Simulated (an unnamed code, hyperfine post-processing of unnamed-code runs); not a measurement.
# A contact shift by hand: 7Li in LiFePO4

A spin-polarised calculation (DFT, PBEsol+U, plane-wave PAW, default files (PAW set soft_2), collinear spin, scalar-relativistic; the unnamed code) with all Fe moments parallel (S = 2 each) puts a spin density ρ↑ − ρ↓ of 0.001833 e/Å³, counted along the moments, at one Li nucleus (3 Fe through links of 93° (1), 103° (1) and 117° (1)). Take g = 2, spin-only moments and Θ = 0 K (a pure Curie law); γ/2π of 7Li is 16.5483 MHz/T.

**Task.** Find the contact field, the hyperfine constant and the contact shift at 298 K and 400 K, supposing that the crystal is a paramagnet with these local moments at both.

1. A spin density ρ_s carries a moment density μB ρ_s, and the contact field is B_c = (2μ₀/3) μB ρ_s. For 1 e/Å³ that is 7.769 T, so B_c = 0.01424 T.

2. With H = A S·I summed over the ions, A = γB_c/(2πS) = 16.5483 × 0.01424 / 2 = 0.118 MHz.

3. In a field B0 the paramagnet reaches only a fraction of saturation, M/M_sat = g μB (S + 1) B0 / [3 k_B (T − Θ)]. At 298 K this is 4.5081e-03 per tesla, or 4.24 % at 9.4 T.

4. The shift is that fraction of B_c over B0, so B0 drops out: δ = 0.01424 × 4.5081e-03 × 10⁶ = 64 ppm at 298 K.

5. At 400 K it scales by (298 − Θ)/(400 − Θ) = 0.745, to 48 ppm.

6. The sign says that the spin at the nucleus is parallel to the Fe moments, as where half-filled orbitals delocalise onto the site. Over this level and the 2 others of the session's ladder with the same moment and an open gap (any hybrids aside), the field runs from 0.00709 to 0.0154 T. Orbital and pseudocontact parts are not included.

The run (unnamed code, SCF and fields at the nuclei, PBEsol+U, spin-polarised, LiFePO4, 14 atoms, k-mesh 6×6×3, cutoff 420 eV) took 71 s on 4 threads of Arm Neoverse V1, shared host.

[Hosts, paths, dates, database ids (printed as entryN), source tags and the programs' standing remarks are cut or masked in the printed files.]
